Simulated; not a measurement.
# Collinear magnetic orders of EuGe3Ir

Aim: find out whether EuGe3Ir carries moments, and which collinear order costs least.

Program: an electronic-structure code. Level of theory: PBE with U = 6 eV on Eu f; plane-wave spin-polarised DFT, collinear, default PAW files, self-consistent single point. Results are calculated unless marked as measured.

**1. The structure**

It takes space group I4mm (No. 107, tetragonal). The conventional cell has a = 4.472 Å, b = 4.472 Å, c = 10.135 Å, α = 90.00°, β = 90.00°, γ = 90.00°. Nearest to Eu lie 12 Ge at 3.28 to 3.42 Å and 5 Ir at 3.52 Å. Nearest to Ge lie 2 Ir at 2.47 Å and 6 Ge at 2.77 to 3.16 Å and 4 Eu at 3.34 to 3.42 Å. Ge has 1 Ir at 2.40 Å and 4 Ge at 2.77 Å and 4 Eu at 3.28 Å nearest. Ir has 5 Ge at 2.40 to 2.47 Å and 5 Eu at 3.52 Å nearest. Farther neighbours are not listed.

**2. Start 1: ferro +**

The first start has every moment pointing the same way.

File input.yaml:

```yaml
crystal:
  lattice:
    - [-2.236154, 2.236154, 5.067373]
    - [2.236154, -2.236154, 5.067373]
    - [2.236154, 2.236154, -5.067373]
  atoms:
    - { symbol: Eu, position: [0.000351, 0.000351, 0.0], spin: 7.0 }
    - { symbol: Ge, position: [0.245076, 0.745076, 0.5] }
    - { symbol: Ge, position: [0.745076, 0.245076, 0.5] }
    - { symbol: Ge, position: [0.584381, 0.584381, 0.0] }
    - { symbol: Ir, position: [0.347716, 0.347716, 0.0] }
magnetization:
  spin_polarized: true
kpoints:
  mp_grid: { grid: [10, 10, 10] }
hamiltonian:
  xc: pbe
  hubbard: { sites: [{ species: Eu, l: f, u_eff: 6.0 }] }
scf:
  occupations: { method: fermi_dirac, width: 0.1 }
  lower_state_search: "off"
checkpoint:
  write: ground.run
  compress: false
  write_wavefunctions: false
  write_every: 100000
```

Command:

```console
> dft run input.yaml --threads 4 --pin off --max-ram 8192MiB --backend cpu --events-out ev --progress --plain --runs-dir out
```

Numbers of over 12 decimals in the logs are rounded to 6 here.

Output:

```text
Eu: projections on atomic orbitals take those of the free atom [Kr 4d10] 4f7 5s2 5p6 5d0 6s2, of charge +0.00 (hamiltonian.pseudopotentials.projection_atoms); the dataset's partial waves leave at most 1.0e-3 of an orbital's norm unspanned inside its sphere
Ge: projections on atomic orbitals take those of the free atom [Ar] 3d10 4s2 4p2, of charge +0.00 (hamiltonian.pseudopotentials.projection_atoms); the dataset's partial waves leave at most 1.2e-6 of an orbital's norm unspanned inside its sphere
Ir: projections on atomic orbitals take those of the free atom [Kr 4d10 4f14] 5s2 5p6 5d7 6s2, of charge +0.00 (hamiltonian.pseudopotentials.projection_atoms); the dataset's partial waves leave at most 8.4e-5 of an orbital's norm unspanned inside its sphere
Engine: dft, aarch64-unknown-linux-gnu
Pseudopotentials: kind: paw
Pseudopotential: Eu, paw, valence charge 17, recommended cutoff 420 eV (normal), Eu.paw
Pseudopotential: Ge, paw, valence charge 14, recommended cutoff 420 eV (normal), Ge.paw
Pseudopotential: Ir, paw, valence charge 17, recommended cutoff 420 eV (normal), Ir.paw
Functional definition: PBE
  parameter kappa = 0.804
  parameter beta = 0.066725
  exchange = pbe_x(kappa = kappa, mu = beta*pi^2/3)
  correlation = pbe_c(beta = beta)
Crystal: 5 atoms, lattice volume = 101.355 Å³
Basis set: ecut = 420 eV, 1985 PW (Γ)
Bands: 50, of which v1, the nominal top of the filled ones, is band 38 counted from 1 (37 counted from 0)
Symmetry: 8 space group operations
Space group: I4mm (ITA 107), of the structure as read, at distance tolerance 4.7e-5 Å
Magnetic group: BNS 107.227 (UNI 887), of the structure as read, at distance tolerance 4.7e-5 Å
k-points: 102 of 1000 (time reversal used)
Non-local potential: Eu, projectors of the file, l = 0: 3, l = 1: 2, l = 2: 2, l = 3: 3
Non-local potential: Ge, projectors of the file, l = 0: 2, l = 1: 2, l = 2: 3, l = 3: 1
Non-local potential: Ir, projectors of the file, l = 0: 3, l = 1: 2, l = 2: 2, l = 3: 1
PAW form: soft (Blöchl's): semilocal exchange-correlation on the pseudo side does not see the compensation charge
PAW one-centre angular grid: Eu, 590 points (default); XC on 64 Gauss nodes
PAW one-centre angular grid: Ge, 590 points (default); XC on 64 Gauss nodes
PAW one-centre angular grid: Ir, 590 points (default); XC on 64 Gauss nodes
Initial density: superposition of atomic densities (chi_scale 0.1, normalization cell)
Starting moments: Σ|m| = 7 μB on 1 of 5 sites
Initial wavefunctions: pseudopotential atomic-orbital guess
Functional: x = pbe(κ = 0.804, μ = 0.219515), c = pbe(β = 0.066725)
SCF iter   1: F=—  HF=-33587.858457 eV  |F-HF|=—  |Δ(HF+E_count)|=         —  Δρ=2.03e-1 (↑2.03e-1 ↓1.55e-1)  dr2=4.62e0  dr2_m=2.94e1  M=7.240 μB ∫|m|=7.451 μB  β_m=1.00  ethr=3.10e-3  ⟨swp⟩=6.1  Hψ=33836  notcnv=0  defer=2
preconditioner: auto → Kerker (q_TF=auto, 2.600 Å⁻¹)  [metal: Δε(μ)=0.011 eV  Ē_g=18.174 eV  σ=0.100 eV  W_gap=0.03  n_scr=32 (ndim 8)  ℏωp=30.0 eV  f_vac=0.000  D(μ)=1.72/eV (n_scr^D=10)]
spin=Collinear: Kerker preconditioning applied to the charge; magnetization (m = ρ↑ − ρ↓) channel mixes plain (no charge-response kernel on spin).
SCF iter   2: F=—  HF=-33581.107767 eV  |F-HF|=—  |Δ(HF+E_count)|=    6.75e0  Δρ=3.77e-2 (↑3.77e-2 ↓1.86e-2)  dr2=1.53e0  dr2_m=5.53e-1  M=7.057 μB ∫|m|=7.278 μB  β_m=1.00  ethr=3.10e-3  ⟨swp⟩=3.0  Hψ=24637  notcnv=0  defer=854
SCF iter   3: F=—  HF=-33583.444366 eV  |F-HF|=—  |Δ(HF+E_count)|=    2.34e0  Δρ=8.67e-3 (↑8.67e-3 ↓7.22e-3)  dr2=2.65e-1  dr2_m=5.11e-3  M=6.998 μB ∫|m|=7.208 μB  β_m=1.00  ethr=2.01e-3  ⟨swp⟩=3.4  Hψ=15241  notcnv=0  defer=883
SCF iter   4: F=—  HF=-33586.406276 eV  |F-HF|=—  |Δ(HF+E_count)|=    2.96e0  Δρ=4.27e-3 (↑4.27e-3 ↓3.98e-3)  dr2=3.78e-2  dr2_m=8.73e-3  M=6.986 μB ∫|m|=7.179 μB  β_m=0.30  ethr=3.49e-4  ⟨swp⟩=2.6  Hψ=19698  notcnv=0  defer=777
SCF iter   5: F=—  HF=-33587.997449 eV  |F-HF|=—  |Δ(HF+E_count)|=    1.59e0  Δρ=4.49e-3 (↑2.19e-3 ↓4.49e-3)  dr2=1.47e-2  dr2_m=8.25e-3  M=6.990 μB ∫|m|=7.174 μB  β_m=1.00  ethr=4.97e-5  ⟨swp⟩=2.2  Hψ=18904  notcnv=0  defer=772
SCF iter   6: F=—  HF=-33588.690436 eV  |F-HF|=—  |Δ(HF+E_count)|=   6.93e-1  Δρ=2.42e-3 (↑2.42e-3 ↓1.82e-3)  dr2=3.37e-3  dr2_m=3.20e-3  M=6.981 μB ∫|m|=7.160 μB  β_m=0.30  ethr=1.93e-5  ⟨swp⟩=2.4  Hψ=18944  notcnv=0  defer=772
SCF iter   7: F=—  HF=-33589.075139 eV  |F-HF|=—  |Δ(HF+E_count)|=   3.85e-1  Δρ=1.99e-3 (↑1.99e-3 ↓1.69e-3)  dr2=1.44e-3  dr2_m=2.99e-3  M=6.980 μB ∫|m|=7.157 μB  β_m=1.00  ethr=4.44e-6  ⟨swp⟩=2.5  Hψ=18608  notcnv=0  defer=772
SCF iter   8: F=—  HF=-33589.235953 eV  |F-HF|=—  |Δ(HF+E_count)|=   1.61e-1  Δρ=5.76e-4 (↑4.00e-4 ↓5.76e-4)  dr2=2.78e-4  dr2_m=1.07e-4  M=6.984 μB ∫|m|=7.162 μB  β_m=1.00  ethr=1.89e-6  ⟨swp⟩=2.5  Hψ=16849  notcnv=0  defer=772
SCF iter   9: F=—  HF=-33589.302109 eV  |F-HF|=—  |Δ(HF+E_count)|=   6.62e-2  Δρ=1.36e-3 (↑1.36e-3 ↓2.82e-4)  dr2=1.50e-3  dr2_m=5.70e-4  M=6.980 μB ∫|m|=7.157 μB  β_m=0.30  ethr=3.66e-7  ⟨swp⟩=3.0  Hψ=19818  notcnv=0  defer=772
SCF iter  10: F=—  HF=-33589.333027 eV  |F-HF|=—  |Δ(HF+E_count)|=   3.09e-2  Δρ=4.54e-4 (↑1.85e-4 ↓4.54e-4)  dr2=1.51e-4  dr2_m=6.44e-5  M=6.984 μB ∫|m|=7.162 μB  β_m=1.00  ethr=3.66e-7  ⟨swp⟩=2.5  Hψ=17019  notcnv=0  defer=772
SCF iter  11: F=—  HF=-33589.349698 eV  |F-HF|=—  |Δ(HF+E_count)|=   1.67e-2  Δρ=1.77e-4 (↑9.35e-5 ↓1.77e-4)  dr2=7.98e-6  dr2_m=1.61e-5  M=6.984 μB ∫|m|=7.161 μB  β_m=1.00  ethr=1.98e-7  ⟨swp⟩=2.7  Hψ=17340  notcnv=0  defer=772
SCF iter  12: F=—  HF=-33589.357298 eV  |F-HF|=—  |Δ(HF+E_count)|=   7.60e-3  Δρ=9.91e-5 (↑4.50e-5 ↓9.91e-5)  dr2=5.44e-6  dr2_m=4.28e-6  M=6.984 μB ∫|m|=7.161 μB  β_m=0.30  ethr=1.05e-8  ⟨swp⟩=3.5  Hψ=21734  notcnv=0  defer=772
Mixer restart at iter 12: flushing history
spin-set hold released at iteration 12 (site moments contracting): the magnetisation degrees of freedom join the quasi-Newton model from the next iteration; the mixer history was flushed
SCF iter  13: F=—  HF=-33589.360891 eV  |F-HF|=—  |Δ(HF+E_count)|=   3.59e-3  Δρ=1.34e-4 (↑5.19e-5 ↓1.34e-4)  dr2=1.27e-5  dr2_m=6.62e-6  M=6.984 μB ∫|m|=7.161 μB  β_m=0.65  ethr=7.15e-9  ⟨swp⟩=3.0  Hψ=20400  notcnv=0  defer=772
SCF iter  14: F=—  HF=-33589.364565 eV  |F-HF|=—  |Δ(HF+E_count)|=   3.67e-3  Δρ=2.96e-4 (↑2.96e-4 ↓7.55e-5)  dr2=3.90e-5  dr2_m=3.17e-5  M=6.984 μB ∫|m|=7.159 μB  β_m=0.57  ethr=7.15e-9  ⟨swp⟩=3.0  Hψ=23426  notcnv=0  defer=772
SCF iter  15: F=—  HF=-33589.364547 eV  |F-HF|=—  |Δ(HF+E_count)|=   1.82e-5  Δρ=6.84e-5 (↑6.84e-5 ↓5.86e-5)  dr2=1.39e-7  dr2_m=3.73e-6  M=6.984 μB ∫|m|=7.160 μB  β_m=0.77  ethr=7.15e-9  ⟨swp⟩=2.1  Hψ=16490  notcnv=0  defer=772
SCF iter  16: F=—  HF=-33589.364551 eV  |F-HF|=—  |Δ(HF+E_count)|=   3.88e-6  Δρ=3.32e-5 (↑3.32e-5 ↓9.54e-6)  dr2=5.74e-7  dr2_m=4.05e-7  M=6.984 μB ∫|m|=7.160 μB  β_m=0.89  ethr=1.32e-10  ⟨swp⟩=12.9  Hψ=47150  notcnv=0
iter 17 met the thresholds in force, and the SCF goes on: an eigenvalue changes by 1.27 meV, over its tolerance of 0.50 meV (output.eigenvalues, Limitations)
SCF iter  17: F=-33589.364551 eV  HF=-33589.364551 eV  |F-HF|=6.58e-8  |Δ(HF+E_count)|=   4.42e-8  Δρ=3.18e-6 (↑3.18e-6 ↓3.00e-6)  dr2=6.94e-8  dr2_m=2.65e-10  M=6.984 μB ∫|m|=7.160 μB  β_m=0.73  ethr=1.32e-10  ⟨swp⟩=1.5  Hψ=29914  notcnv=0
SCF iter  18: F=-33589.364551 eV  HF=-33589.364551 eV  |F-HF|=7.42e-10  |Δ(HF+E_count)|=   1.04e-8  Δρ=8.63e-7 (↑8.63e-7 ↓8.28e-7)  dr2=2.88e-9  dr2_m=3.47e-10  M=6.984 μB ∫|m|=7.160 μB  ethr=9.13e-11  ⟨swp⟩=1.5  Hψ=24523  notcnv=0
SCF 1 converged in 18 iterations: F = -33589.364551 eV  dr2 = 2.88e-9
  greatest PAW one-centre occupation: 1.000 electrons in one spin orbital (limit 2), on the Ir atom at site 4 (counted from 0), in its partial waves of l = 0
SCF converged after 18 iterations
an eigenvalue changed by more than its tolerance at an iteration that met the thresholds in force, so the SCF went on 1 time: the last check found none over its tolerance
Magnetization: 6.9841 μB (41.4921 up, 34.5079 down)
Absolute magnetization: 7.1587 μB (∫|ρ↑−ρ↓|, with the PAW one-centre terms)
Spin contamination: 0.0987 ħ² per cell (⟨S²⟩ above its minimum at these occupations)
Per-site moments (μB) at R_I (Å): [(6.905525, 1.350963), (-0.010654, 1.017334), (-0.010654, 1.017334), (-0.00785883, 0.989398), (-0.030655, 0.989398)]
Free energy (F): -33589.364551 eV
Harris-Foulkes:  -33589.364551 eV  (|F-HF|=7.42e-10)
Internal energy: -33589.308500 eV  (E = F + TS)
E sigma→0 (E₀):  -33589.336525 eV
Entropy (-TS):   -0.056051 eV (-11.210 meV/atom)
Fermi energy:    13.251407 eV
--- Per-component energies (eV) ---
  E_band       = -496.274685
  E_kinetic    = 1310.224098
  E_local      = -10017.992251  (includes V_loc(G=0)·N_el)
  E_nonlocal   = 1804.523680
  E_hartree    = 4259.273475
  E_xc         = -673.370777
  E_vxc        = -698.792239  (∫ρ·V_xc dr)
  E_hubbard    = 0.188138  (on-site DFT+U / exact-exchange correction)
  E_vhub       = -20.513538  (the Hubbard potential's part of the band-sum identity)
  E_paw        = -21671.594139  (= ΣΔE_a)
  E_vpaw       = -1392.271828  (= ΣTr[D̂ρ^β])
  E_aug_tail   = 0.001071  (compensation charges beyond the density's cutoff)
  E_ewald      = -8600.561797
  E_smearing   = -0.056051  (= −TS)
  E_closure    = 0.000000  (closes the sum)
  Σ components = -33589.364551   (vs F -33589.364551, Δ=0.00e0)
Occupation matrices written to <dir>
```

Run time: 53 s. Hardware: 4 threads of Arm Neoverse V2, shared host; peak memory 1.1 GiB.

Site moment by atom:

| atom | site moment (μB) |
| --- | --- |
| Eu1 | 6.91 |
| Ge2 | -0.01 |
| Ge3 | -0.01 |
| Ge4 | -0.01 |
| Ir5 | -0.03 |

The run ends ferromagnetic, with moments up to 6.91 μB.

**3. Order 2, typed as antiferro q=(1/2,1/2,1/2) +−**

Wavevectors q are in fractions of the reciprocal vectors of the first cell as typed.

Opposed moments come next; the k mesh has the same density, so that energies compare.

This order needs a doubled cell of 10 atoms.

input.yaml, the sections that differ from step 2:

```yaml
crystal:
  lattice:
    - [-4.472308, 4.472308, 10.134746]
    - [0.0, 0.0, 10.134746]
    - [0.0, 4.472308, 0.0]
  atoms:
    - { symbol: Eu, position: [0.0, 0.000351, 0.0], spin: 7.0 }
    - { symbol: Eu, position: [0.5, 0.000351, 0.0], spin: -7.0 }
    - { symbol: Ge, position: [0.5, 0.745076, 0.5] }
    - { symbol: Ge, position: [0.0, 0.745076, 0.5] }
    - { symbol: Ge, position: [0.0, 0.245076, 0.5] }
    - { symbol: Ge, position: [0.5, 0.245076, 0.5] }
    - { symbol: Ge, position: [0.0, 0.584381, 0.0] }
    - { symbol: Ge, position: [0.5, 0.584381, 0.0] }
    - { symbol: Ir, position: [0.0, 0.347716, 0.0] }
    - { symbol: Ir, position: [0.5, 0.347716, 0.0] }
kpoints:
  mp_grid: { grid: [5, 10, 10] }
# magnetization, hamiltonian, scf, checkpoint: as in step 2
```

Output:

```text
basis.fft_grid_basis auto: the FFT boxes are laid along the combinations [[1, -1, -1], [0, 1, 0], [0, 0, 1]] of the cell's own vectors, 4.472, 10.135 and 4.472 Å long. The dense box has 30×72×30 points. Along the cell's own vectors, as sized, it would have 80×72×30, 2.67 times as many. basis.fft_grid_basis: typed keeps the cell's own vectors: state it where this run's energies or levels are differenced outside the engine with another run's, or held beside a run that keeps those vectors.
[...]
Crystal: 10 atoms, lattice volume = 202.711 Å³
Basis set: ecut = 420 eV, 3985 PW (Γ), FFT grids on a1−a2−a3, a2, a3
Bands: 100, of which v1, the nominal top of the filled ones, is band 76 counted from 1 (75 counted from 0)
[... 1 set-up line as in the run before ...]
[...]
k-points: 63 of 500 (time reversal used)
[...]
Starting moments: Σ|m| = 14 μB on 2 of 10 sites
Starting magnetic order: antiferromagnet; a translation exchanges its spin sublattices: spin-degenerate at every k-point
[...]
SCF iter   1: F=—  HF=-67175.752066 eV  |F-HF|=—  |Δ(HF+E_count)|=         —  Δρ=1.80e-1 (↑1.80e-1 ↓1.80e-1)  dr2=9.23e0  dr2_m=5.87e1  M=0.000 μB ∫|m|=14.914 μB  β_m=1.00  ethr=3.10e-3  ⟨swp⟩=5.5  Hψ=20475  notcnv=0  defer=297
[...]
SCF iter  15: F=-67178.734458 eV  HF=-67178.734458 eV  |F-HF|=3.68e-9  |Δ(HF+E_count)|=   1.88e-8  Δρ=1.15e-6 (↑1.15e-6 ↓1.15e-6)  dr2=7.25e-9  dr2_m=1.28e-9  M=0.000 μB ∫|m|=14.313 μB  ethr=6.58e-11  ⟨swp⟩=2.6  Hψ=11643  notcnv=0
SCF 1 converged in 15 iterations: F = -67178.734458 eV  dr2 = 7.25e-9
[...]
SCF converged after 15 iterations
Magnetization: 0.0000 μB (76.0000 up, 76.0000 down)
Absolute magnetization: 14.3149 μB (∫|ρ↑−ρ↓|, with the PAW one-centre terms)
[...]
Per-site moments (μB) at R_I (Å): [(6.910807, 1.350963), (-6.910807, 1.350963), (-0.00563659, 1.017334), (0.00563659, 1.017334), (-0.00563659, 1.017334), (0.00563659, 1.017334), (0.00532556, 0.989398), (-0.00532556, 0.989398), (0.00233251, 0.989398), (-0.00233251, 0.989398)]
Free energy (F): -67178.734458 eV
[...]
Internal energy: -67178.622579 eV  (E = F + TS)
E sigma→0 (E₀):  -67178.678518 eV
Entropy (-TS):   -0.111879 eV (-11.188 meV/atom)
Fermi energy:    13.249423 eV
[...]
Occupation matrices written to <dir>
```

The job ended after 58 s (4 threads; peak memory 2.1 GiB).

Site moment by atom:

| atom | site moment (μB) |
| --- | --- |
| Eu1 | 6.91 |
| Eu2 | -6.91 |
| Ge3 | -0.01 |
| Ge4 | 0.01 |
| Ge5 | -0.01 |
| Ge6 | 0.01 |
| Ge7 | 0.01 |
| Ge8 | -0.01 |
| Ir9 | 0.00 |
| Ir10 | 0.00 |

The run ends antiferromagnetic, with moments up to 6.91 μB, 0.536 meV an atom below the first run in free energy.

**4. Run 3 (antiferro q=(0,0,1/2) +−)**

The density is converged from the given moments; the state reached depends on that start.

The cell is doubled to 10 atoms to hold this order.

This run holds the same structure in another cell (a 11.946 → 5.973 Å, b 10.135 → 5.973 Å, c 4.472 → 11.946 Å, α 90.0 → 136.0°, β 68.0 → 136.0°, γ 32.0 → 63.9°).

input.yaml, the sections that differ from step 3:

```yaml
crystal:
  lattice:
    - [-2.236154, 2.236154, 5.067373]
    - [2.236154, -2.236154, 5.067373]
    - [4.472308, 4.472308, -10.134746]
  atoms:
    - { symbol: Eu, position: [0.000351, 0.000351, 0.0], spin: 7.0 }
    - { symbol: Eu, position: [0.000351, 0.000351, 0.5], spin: -7.0 }
    - { symbol: Ge, position: [0.245076, 0.745076, 0.25] }
    - { symbol: Ge, position: [0.245076, 0.745076, 0.75] }
    - { symbol: Ge, position: [0.745076, 0.245076, 0.25] }
    - { symbol: Ge, position: [0.745076, 0.245076, 0.75] }
    - { symbol: Ge, position: [0.584381, 0.584381, 0.0] }
    - { symbol: Ge, position: [0.584381, 0.584381, 0.5] }
    - { symbol: Ir, position: [0.347716, 0.347716, 0.0] }
    - { symbol: Ir, position: [0.347716, 0.347716, 0.5] }
kpoints:
  mp_grid: { grid: [10, 10, 5] }
# magnetization, hamiltonian, scf, checkpoint: as in step 3
```

Output:

```text
[...]
Crystal: 10 atoms, lattice volume = 202.711 Å³
Basis set: ecut = 420 eV, 3943 PW (Γ)
Bands: 100, of which v1, the nominal top of the filled ones, is band 76 counted from 1 (75 counted from 0)
Symmetry: 4 space group operations
[...]
k-points: 93 of 500 (time reversal used)
[...]
Starting moments: Σ|m| = 14 μB on 2 of 10 sites
[...]
Free energy (F): -67178.732813 eV
[...]
Internal energy: -67178.620589 eV  (E = F + TS)
E sigma→0 (E₀):  -67178.676701 eV
Entropy (-TS):   -0.112224 eV (-11.222 meV/atom)
Fermi energy:    13.252402 eV
[...]
Occupation matrices written to <dir>
[key lines of the parts left out:]
SCF converged after 14 iterations
Magnetization: 0.0000 μB (76.0000 up, 76.0000 down)
```

Run time: 71 s. Hardware: 4 threads; peak memory 2.8 GiB.

Site moment by atom:

| atom | site moment (μB) |
| --- | --- |
| Eu1 | 6.91 |
| Eu2 | -6.91 |
| Ge3 | 0.00 |
| Ge4 | 0.00 |
| Ge5 | 0.00 |
| Ge6 | 0.00 |
| Ge7 | 0.00 |
| Ge8 | 0.00 |
| Ir9 | -0.01 |
| Ir10 | 0.01 |

The run ends antiferromagnetic, with moments up to 6.91 μB, 0.371 meV an atom below the first run in free energy.

**5. Run 4 (antiferro q=(0,1/2,0) +−)**

The density is converged from the given moments; the state reached depends on that start.

This order needs a doubled cell of 10 atoms.

This run holds the same structure in another cell (b 5.973 → 11.946 Å, c 11.946 → 5.973 Å).

input.yaml, the sections that differ from step 4:

```yaml
crystal:
  lattice:
    - [-2.236154, 2.236154, 5.067373]
    - [4.472308, -4.472308, 10.134746]
    - [2.236154, 2.236154, -5.067373]
  atoms:
    - { symbol: Eu, position: [0.000351, 0.0001755, 0.0], spin: 7.0 }
    - { symbol: Eu, position: [0.000351, 0.5001755, 0.0], spin: -7.0 }
    - { symbol: Ge, position: [0.245076, 0.372538, 0.5] }
    - { symbol: Ge, position: [0.245076, 0.872538, 0.5] }
    - { symbol: Ge, position: [0.745076, 0.122538, 0.5] }
    - { symbol: Ge, position: [0.745076, 0.622538, 0.5] }
    - { symbol: Ge, position: [0.584381, 0.2921905, 0.0] }
    - { symbol: Ge, position: [0.584381, 0.7921905, 0.0] }
    - { symbol: Ir, position: [0.347716, 0.173858, 0.0] }
    - { symbol: Ir, position: [0.347716, 0.673858, 0.0] }
kpoints:
  mp_grid: { grid: [10, 5, 10] }
# magnetization, hamiltonian, scf, checkpoint: as in step 4
```

Output:

```text
[...]
Crystal: 10 atoms, lattice volume = 202.711 Å³
Basis set: ecut = 420 eV, 3953 PW (Γ)
Bands: 100, of which v1, the nominal top of the filled ones, is band 76 counted from 1 (75 counted from 0)
Symmetry: 2 space group operations
[...]
k-points: 141 of 500 (time reversal used)
[...]
Starting moments: Σ|m| = 14 μB on 2 of 10 sites
[...]
Free energy (F): -67178.734858 eV
[...]
Internal energy: -67178.622734 eV  (E = F + TS)
E sigma→0 (E₀):  -67178.678796 eV
Entropy (-TS):   -0.112124 eV (-11.212 meV/atom)
Fermi energy:    13.252369 eV
[...]
Occupation matrices written to <dir>
[key lines of the parts left out:]
SCF converged after 14 iterations
Magnetization: 0.0000 μB (76.0000 up, 76.0000 down)
```

Wall time 1.8 min (4 threads); peak memory 3.9 GiB.

The run ends antiferromagnetic, with moments up to 6.91 μB, 0.576 meV an atom below the first run in free energy.

**6. The states side by side**

Lowest of the starts tried; no proof of the ground state. Ranking, by row:

| typed order | final state | order kept | energy over the lowest (meV an atom) | energy (meV a magnetic atom) | largest moment (μB) | net moment (μB a cell) | atoms |
| --- | --- | --- | --- | --- | --- | --- | --- |
| antiferro q=(0,1/2,0) +- | antiferromagnetic | yes | 0 | 0 | 6.912 | 0 | 10 |
| antiferro q=(1/2,1/2,1/2) +- | antiferromagnetic | yes | 0.04 | 0.2 | 6.911 | 0 | 10 |
| antiferro q=(0,0,1/2) +- | antiferromagnetic | yes | 0.204 | 1.022 | 6.912 | 0 | 10 |
| ferro + | ferromagnetic | yes | 0.576 | 2.878 | 6.906 | 6.984 | 5 |

**7. Outcome**

```
lowest state found                : antiferromagnetic (typed antiferro q=(0,1/2,0) +−)
largest site moment in that state : 6.91 μB
net moment a cell in that state   : 0 μB
next state                        : antiferromagnetic, 0.200 meV a magnetic atom higher
```

In words: Of the runs that finished, the antiferromagnetic state from the start «antiferro q=(0,1/2,0) +−» lies lowest, with moments up to 6.91 μB, 0.20 meV a magnetic atom below the next, another antiferromagnetic state. The two lowest states lie so close that the mesh, the functional or spin–orbit coupling could swap them. The moments on Eu change by no more than 1 % between the orders, so they keep their size. These are free energies at a smearing of 0.1 eV; extrapolated to zero width the step to the next state is 0.139 meV a magnetic atom.

**Limits.** Only free energies at a smearing of 0.1 eV are compared; with states at the Fermi level the differences shift at zero width. Only 4 distinct collinear end states were compared; further patterns, canted and longer-period orders are not in the ranking. The cell is a computed entry of a database, at its computed volume; whether it is the phase that this substance takes at low temperature was not checked, so the results belong to this structure alone. The program's own search for lower states was off in the run that this rests on. The 4f shell is half filled, so it carries no orbital moment to first order.

[Logs and program files are shortened in this print: banners, set-up blocks, solver, clock and traceback lines can be left out without a mark of their own.]

[Logs are printed without paths, hosts, clocks, repeated set-up lines and the standing remarks that a program may print on its own settings, such as how far it seeks lower states.]

[Hosts, paths, dates, database ids (printed as entryN), source tags and the programs' standing remarks are cut or masked in the printed files.]

[Where a cell is said to come from a database of computed structures, the database is the Materials Project.]
